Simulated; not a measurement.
# Te (P3_121, 3 atoms in the cell): energy less the reference against strain, fitted and tested on a withheld row

The database entry behind the starting cell differs from later determinations by our own check (inner coordinate of an old entry), so it need not match the best structure at ambient conditions.

System: Te (P3_121, 3 atoms in the cell), 3 Te in the cell. From the study “Te (P3_121, 3 atoms in the cell) under biaxial strain in the (0001) plane, that of a and b”.

Method: DFT PBEsol, scalar-relativistic, plane waves, PAW; PAW set soft_1. Settings shared by all rows: cutoff 420 eV. 1 further member of the series met a limit of time or did not converge and is missing. Spin-orbit coupling is left out, which can matter for the heavy elements here. The PAW files were made for PBE; the program adapts parts of them to the functional of the run, but their partial waves stay those of PBE, an approximation that was not tested in this session. Only the zone centre was solved, so an instability at another wavevector cannot show here.

Stress is positive in compression; energies are extrapolated to zero smearing, and E0 is that at rest; the edges not held and the atoms are relaxed in each cell; all runs use 12×12×8 k points and Methfessel-Paxton smearing of 0.2 eV.

Results; the value marked ? is withheld:

| strain (%) | energy less the reference (meV/atom) |
| --- | --- |
| -4 | 15.66 |
| -3 | 8.53 |
| -1 | 0.85 |
| 0 | 0.00 |
| 1 | ? |
| 2 | 2.98 |
| 3 | 6.38 |
| 4 | 10.87 |

Q: Fit the rows given and predict the energy less the reference at strain = 1 %.

**Law.** Counted from rest, the energy starts with the square of the strain, and a cubic term holds the first anharmonic part. In symbols, E = c2 x² + c3 x³, x in %, with energy less the reference in meV/atom.

**Fit.** Least squares on 6 rows gives c2 = 0.82867 and c3 = -0.037808.

| strain (%) | computed | fit | computed − fit |
| --- | --- | --- | --- |
| -4 | 15.66 | 15.678 | -0.018 |
| -3 | 8.53 | 8.479 | 0.051 |
| -1 | 0.85 | 0.866 | -0.016 |
| 2 | 2.98 | 3.012 | -0.032 |
| 3 | 6.38 | 6.437 | -0.057 |
| 4 | 10.87 | 10.839 | 0.031 |

The cubic term is negative, so stretching costs less than compression of the same size.

**Prediction.** At strain = 1 % the law predicts 0.791 meV/atom. The computed value is 0.78 meV/atom, 0.011 below the prediction. The row lies between fitted rows, so this is an interpolation. The miss is smaller than the rms residual of the fit, 0.038.

Measured cost of this study's runs, whether or not they are used above (PBEsol, Te, 3 atoms, cutoff 420 eV), all on 4 threads of Intel Xeon at 2.50GHz (Skylake/Cascade Lake), shared host:

| run | k-mesh | runs | wall time |
| --- | --- | --- | --- |
| cell relaxation | 9×9×6 | 1 | 58 s |
| cell relaxation | 12×12×8 | 9 | 41 s to 1.8 min each |
| DFPT phonons | 12×12×8 | 8 | 2.8 to 3.9 min each |

[Hosts, paths, dates, database ids (printed as entryN), source tags and the programs' standing remarks are cut or masked in the printed files.]
